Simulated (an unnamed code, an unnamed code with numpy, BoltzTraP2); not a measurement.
# Band extrema and thermoelectric coefficients of CaC2, part 3 of 4

Wanted: the gap, valleys, effective masses and constant-relaxation-time transport of CaC2.

unnamed code; DFT LDA, scalar-relativistic, plane waves, PAW.

So far, gap on the ground-state mesh (eV): step 2 (a first look on a coarse mesh) 2.54; step 3 (relaxing the structure) 2.53; step 6 (band mesh and path) 2.53.

### 10. Transport from the interpolated bands

Boltzmann transport with one relaxation time: doping only moves the chemical potential, and τ drops out of the Seebeck and Hall coefficients.

This step: DFT LDA, scalar-relativistic, plane waves, PAW (unnamed code with numpy post-processing).

This step gave:

```yaml
hole_density_of_states_mass_at_300_k: 1.08 m_e, all valleys
electron_density_of_states_mass_at_300_k: 1.71 m_e, all valleys; rough where light
gap_used: 2.405 eV
```

Rigid bands, constant relaxation time; rows that the mesh does not resolve are left out; y agrees with x. Transport, by row, the first 40 of 48 rows:

```
T (K)  doping (cm^-3, + holes)  mu - E_VBM (eV)  S x (uV/K)  S z (uV/K)  sigma/tau x (1/(Ω m s))  sigma/tau z (1/(Ω m s))  kappa_e/tau x (W/(m K s))  kappa_e/tau z (W/(m K s))  S² sigma/tau x (W/(m K² s))  S² sigma/tau z (W/(m K² s))  R_H, B along z (cm³/C)  Lorenz number (1e-8 V²/K²)  conductivity mass (m_e)  minority/majority carriers  mean S with tau ~ 1/DOS (uV/K)
  300                 -1.00e21            2.608       -50.7       -54.8                  3.57e19                  2.76e19                    2.49e14                    1.94e14                      9.15e10                      8.27e10                -0.00607                        2.33                    0.855                    4.30e-46                           -31.5
  300                 -3.00e20            2.492      -104.8      -109.3                  1.13e19                  8.16e18                    7.13e13                    5.28e13                      1.24e11                      9.75e10                 -0.0205                        2.12                    0.825                    1.30e-43                             -76
  300                 -1.00e20            2.435      -179.6      -183.5                  3.80e18                  2.69e18                    2.21e13                    1.61e13                      1.23e11                      9.05e10                 -0.0615                        1.95                    0.821                    3.50e-42                            -144
  300                 -3.00e19            2.393      -275.8      -279.3                  1.14e18                  8.01e17                    6.34e12                    4.60e12                      8.68e10                      6.24e10                  -0.205                        1.87                    0.822                    5.90e-41                            -236
  300                 -1.00e19            2.361      -368.2      -371.6                  3.80e17                  2.66e17                    2.08e12                    1.51e12                      5.16e10                      3.68e10                  -0.616                        1.84                    0.823                    6.00e-40                          -326.9
  300                 -3.00e18            2.329      -471.1      -474.5                  1.14e17                  7.98e16                    6.21e11                    4.50e11                      2.53e10                      1.80e10                   -2.05                        1.83                    0.824                    7.00e-39                          -429.3
  300                 -1.00e18              2.3      -565.6        -569                  3.80e16                  2.66e16                    2.07e11                    1.50e11                      1.22e10                       8.60e9                   -6.16                        1.83                    0.824                    6.40e-38                          -523.5
  300                 -1.00e17            2.241      -763.9      -767.3                  3.80e15                  2.66e15                    2.07e10                    1.50e10                       2.22e9                       1.56e9                   -61.6                        1.83                    0.824                    6.40e-36                          -721.8
  300                  1.00e17           0.1458       702.7       705.1                  1.85e15                  4.74e15                    1.01e10                    2.67e10                       9.12e8                       2.35e9                    62.4                        1.86                        1                    6.40e-36                           657.7
  300                  1.00e18            0.086       504.5       506.9                  1.85e16                  4.74e16                    1.01e11                    2.68e11                       4.70e9                      1.22e10                    6.24                        1.86                        1                    6.30e-38                           459.7
  300                  3.00e18            0.057       410.4       412.8                  5.53e16                  1.42e17                    3.05e11                    8.05e11                       9.32e9                      2.42e10                    2.08                        1.87                        1                    6.90e-39                           365.9
  300                  1.00e19           0.0237       308.5         311                  1.84e17                  4.73e17                    1.02e12                    2.71e12                      1.75e10                      4.58e10                   0.624                        1.88                        1                    5.70e-40                           265.1
  300                  3.00e19          -0.0108       218.8       221.5                  5.50e17                  1.42e18                    3.14e12                    8.34e12                      2.64e10                      6.96e10                   0.208                        1.94                     1.01                    5.00e-41                           178.4
  300                  1.00e20          -0.0622         131       134.3                  1.81e18                  4.71e18                    1.11e13                    2.96e13                      3.10e10                      8.49e10                  0.0625                        2.07                     1.02                    2.00e-42                            97.7
  300                  3.00e20          -0.1421        70.9          75                  5.23e18                  1.41e19                    3.50e13                    9.60e13                      2.63e10                      7.94e10                  0.0208                        2.25                     1.03                    3.10e-44                            48.2
  300                  1.00e21          -0.3123        31.9        35.7                  1.57e19                  4.66e19                    1.12e14                    3.33e14                      1.59e10                      5.92e10                 0.00628                        2.38                     1.09                    1.30e-47                            17.8
  600                 -1.00e21            2.597       -96.6        -104                  3.51e19                  2.76e19                    4.53e14                    3.70e14                      3.28e11                      2.98e11                -0.00605                        2.17                    0.864                    1.30e-23                           -64.5
  600                 -3.00e20            2.468      -174.1      -181.6                  1.10e19                  8.21e18                    1.28e14                    1.01e14                      3.33e11                      2.71e11                 -0.0204                        1.98                     0.84                    5.10e-22                          -135.5
  600                 -1.00e20             2.39      -260.3      -267.5                  3.70e18                  2.72e18                    4.13e13                    3.22e13                      2.51e11                      1.95e11                 -0.0613                        1.89                    0.834                    6.90e-21                          -218.6
  600                 -3.00e19             2.32        -361      -368.1                  1.12e18                  8.15e17                    1.22e13                    9.46e12                      1.45e11                      1.10e11                  -0.204                        1.85                    0.833                    8.90e-20                          -317.8
  600                 -1.00e19            2.261      -454.8      -461.8                  3.72e17                  2.71e17                    4.04e12                    3.14e12                      7.70e10                      5.79e10                  -0.613                        1.84                    0.832                    8.40e-19                          -411.2
  600                 -3.00e18            2.198      -558.2      -565.3                  1.12e17                  8.14e16                    1.21e12                    9.39e11                      3.48e10                      2.60e10                   -2.04                        1.84                    0.832                    9.40e-18                          -514.5
  600                 -1.00e18            2.141      -652.8      -659.8                  3.72e16                  2.71e16                    4.03e11                    3.13e11                      1.59e10                      1.18e10                   -6.13                        1.84                    0.832                    8.50e-17                            -609
  600                 -1.00e17            2.022      -851.2      -858.2                  3.72e15                  2.71e15                    4.03e10                    3.13e10                       2.70e9                       2.00e9                   -61.3                        1.84                    0.832                    8.50e-15                          -807.4
  600                  1.00e17           0.3472       792.1       798.3                  1.78e15                  4.71e15                    1.91e10                    5.38e10                       1.11e9                       3.00e9                    62.6                        1.86                     1.02                    8.50e-15                           747.2
  600                  1.00e18            0.228       593.8         600                  1.78e16                  4.71e16                    1.91e11                    5.38e11                       6.26e9                      1.69e10                    6.26                        1.86                     1.02                    8.50e-17                           548.9
  600                  3.00e18           0.1708       499.3       505.5                  5.32e16                  1.41e17                    5.73e11                    1.62e12                      1.33e10                      3.61e10                    2.09                        1.86                     1.02                    9.40e-18                           454.5
  600                  1.00e19            0.107       396.2       402.4                  1.77e17                  4.71e17                    1.92e12                    5.41e12                      2.78e10                      7.62e10                   0.626                        1.87                     1.02                    8.20e-19                           351.8
  600                  3.00e19            0.046       303.4       309.8                  5.30e17                  1.41e18                    5.79e12                    1.64e13                      4.88e10                      1.35e11                   0.209                        1.88                     1.03                    8.40e-20                           260.1
  600                  1.00e20          -0.0308       205.9       212.6                  1.75e18                  4.70e18                    1.97e13                    5.60e13                      7.41e10                      2.12e11                  0.0627                        1.94                     1.03                    5.70e-21                           165.9
  600                  3.00e20          -0.1265       127.1       134.4                  5.08e18                  1.41e19                    6.12e13                    1.77e14                      8.21e10                      2.54e11                  0.0209                        2.06                     1.05                    3.00e-22                            93.3
  600                  1.00e21          -0.3044        62.8        70.4                  1.54e19                  4.61e19                    2.04e14                    6.30e14                      6.06e10                      2.28e11                 0.00631                        2.25                      1.1                    2.90e-24                            37.2
  900                 -1.00e21            2.577      -135.2      -147.4                  3.42e19                  2.77e19                    6.33e14                    5.67e14                      6.26e11                      6.01e11                -0.00602                        2.12                    0.879                    5.80e-16                           -93.1
  900                 -3.00e20            2.429      -222.1      -233.3                  1.06e19                  8.25e18                    1.83e14                    1.57e14                      5.25e11                      4.49e11                 -0.0203                        1.97                    0.858                    1.30e-14                          -177.1
  900                 -1.00e20            2.326      -311.5      -322.5                  3.59e18                  2.74e18                    5.98e13                    5.09e13                      3.48e11                      2.85e11                 -0.0609                        1.91                    0.852                    1.50e-13                          -265.2
  900                 -3.00e19            2.227      -413.5      -424.3                  1.08e18                  8.22e17                    1.78e13                    1.51e13                      1.85e11                      1.48e11                  -0.203                        1.89                     0.85                    1.80e-12                          -366.5
  900                 -1.00e19             2.14      -507.6      -518.4                  3.61e17                  2.74e17                    5.92e12                    5.02e12                      9.29e10                      7.36e10                   -0.61                        1.88                     0.85                    1.60e-11                          -460.5
  900                 -3.00e18            2.046      -611.2        -622                  1.08e17                  8.21e16                    1.77e12                    1.50e12                      4.04e10                      3.18e10                   -2.03                        1.88                    0.849                    1.80e-10                            -564
  900                 -1.00e18            1.961      -705.8      -716.6                  3.61e16                  2.74e16                    5.91e11                    5.01e11                      1.80e10                      1.41e10                    -6.1                        1.88                    0.849                     1.60e-9                          -658.6
  900                 -1.00e17            1.782      -904.2        -915                  3.61e15                  2.74e15                    5.91e10                    5.01e10                       2.95e9                       2.29e9                     -61                        1.88                    0.849                     1.60e-7                          -856.9
```

Mean of the diagonal. Table of Seebeck coefficient by p-type doping:

```csv
p-type doping (cm^-3),300 K (μV/K),600 K (μV/K),900 K (μV/K)
1.0e17,704,794,847
1.0e18,505,596,649
3.0e18,411,501,554
1.0e19,309,398,451
3.0e19,220,306,357
1.0e20,132,208,257
3.0e20,72.3,130,172
1.0e21,33.2,65.3,94.7
```

The density of states has structure finer than the step of the table below, so its rows give means over 0.25 eV, whole bins alone (the curve runs from -1.5 to 3.9 eV). Peaks (eV: height): -1.400: 5.59, -1.240: 5.92.

Table of density of states by energy, zero at the valence-band maximum; means over each step:

energy (eV), density of states (states/eV/cell) and a bar:
```
    -1.25       4.59 ##############################
    -1.00       1.51 ##########
    -0.75       0.59 ####
    -0.50       0.36 ##
    -0.25       0.21 #
     0.00       0.04 
     0.25       0.00 
     0.50       0.00 
     0.75       0.00 
     1.00       0.00 
     1.25       0.00 
     1.50       0.00 
     1.75       0.00 
     2.00       0.00 
     2.25       0.00 
     2.50       0.21 #
     2.75       0.50 ###
     3.00       0.99 ######
     3.25       1.77 ############
     3.50       1.77 ############
     3.75       1.81 ############
```

Settings: bands on 15×15×15 points, 1957 star functions (5 a point), sums on 88×88×88; no shift of the gap.

The thermal density-of-states mass of electrons, 1.7 mₑ, agrees with 1.7 mₑ from the curvature and the valley count.

Measured cost of this study's runs, whether or not they are used above (unnamed code, LDA, CaC2, 3 atoms, cutoff 420 eV), all on 2 threads of Arm Neoverse V1, shared host:

| run | k-mesh | dense mesh | runs | wall time |
| --- | --- | --- | --- | --- |
| SCF | 6×6×6 | – | 1 | 0.81 s |
| cell relaxation | 9×9×9 | – | 3 | 3.9 to 14 s each |
| SCF, dense-mesh levels and bands, from a saved state | 9×9×9 | 15×15×15 | 1 | 6.6 s |
| SCF and states at listed k-points, from a saved state | 9×9×9 | – | 3 | 2.7 to 4.3 s each |

(Continued in part 4 of 4.)

[Launcher and loader lines and one remark on files are left out of these logs.]

[Logs are printed without paths, hosts, clocks, repeated set-up lines and the standing remarks that a program may print on its own settings, such as how far it seeks lower states.]

[Hosts, paths, dates, database ids (printed as entryN), source tags and the programs' standing remarks are cut or masked in the printed files.]
